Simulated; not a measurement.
Records of electronic-structure calculations.

**Phonons of CmSe2 (P4/nmm)**

It takes space group P4/nmm (No. 129, tetragonal). The conventional cell has a = 4.090 Å, b = 4.090 Å, c = 8.394 Å, α = 90.00°, β = 90.00°, γ = 90.00°. Cm has 9 Se at 3.00 to 3.08 Å nearest. Se has 4 Se at 2.89 Å and 4 Cm at 3.08 Å nearest. Nearest to Se lie 5 Cm at 3.00 Å. Farther neighbours and most contacts between anions are not listed.

```
Cm Se
1.0
     4.08977    0.00000    0.00000
     0.00000    4.08977    0.00000
     0.00000    0.00000    8.39450
Cm Se
2 4
Direct
  0.50000 0.00000 0.27408
  0.00000 0.50000 0.72592
  0.00000 0.00000 0.00000
  0.50000 0.50000 0.00000
  0.50000 0.00000 0.63193
  0.00000 0.50000 0.36807
```

```
method                                              : DFT PBE, scalar-relativistic, plane waves, PAW
program                                             : unnamed code
settings of one run                                 : cutoff 420 eV, 6×6×3 k-mesh, Gaussian occupations, smearing width 0.15 eV, collinear spin, masses initial Cm: 247.07 amu, 2×2×1 q-mesh, starting moments 7.36 7.36 0 0 0 0 μB
cost                                                : 5 runs, 16 min in all on 4 threads of Arm Neoverse V1, shared host (the runs of this entry)
notes                                               : In doubt: an open 5f shell, unless half filled, can sit in one of many states, so energies may not be the lowest and differences between runs may mislead. The run is spin-polarised, with a total moment of 13.84 μB a cell (absolute 14.04). The program’s warnings: vibrations at or below zero. The q mesh has one point along an axis, so branches along it are rough. The crystal may be a metal at this level alone. No spin–orbit coupling, which matters for Cm. The cell is held at the measured volume. The volume is held at the measured value, where the last the program ground state gives a pressure of 1.9 GPa. [rest of the remark cut]
phonon run of the rows without a label of their own : PBE, q 2×2×1, k 6×6×3
softest mode on the q mesh                          : -70.2 cm⁻¹ at q = (0, 0.5, 0)
highest frequency, solved or plainly interpolated   : 203 cm⁻¹
```

The lattice is dynamically unstable at this level: a mode at q = (0, 0.5, 0) is imaginary, 70.2i cm⁻¹, so no harmonic coupling constant or resistivity is defined for this structure. These meshes are coarse, and single modes of a metal can move by tens of cm⁻¹ with the k mesh. The phase is known from measured structures, so on meshes this coarse the instability is likely an artefact, or the phase is held by temperature or order that this cell lacks. Spin–orbit coupling, left out here, matters for Cm.

[Logs are printed without paths, hosts, clocks, repeated set-up lines and the standing remarks that a program may print on its own settings, such as how far it seeks lower states.]

[Hosts, paths, dates, database ids (printed as entryN), source tags and the programs' standing remarks are cut or masked in the printed files.]
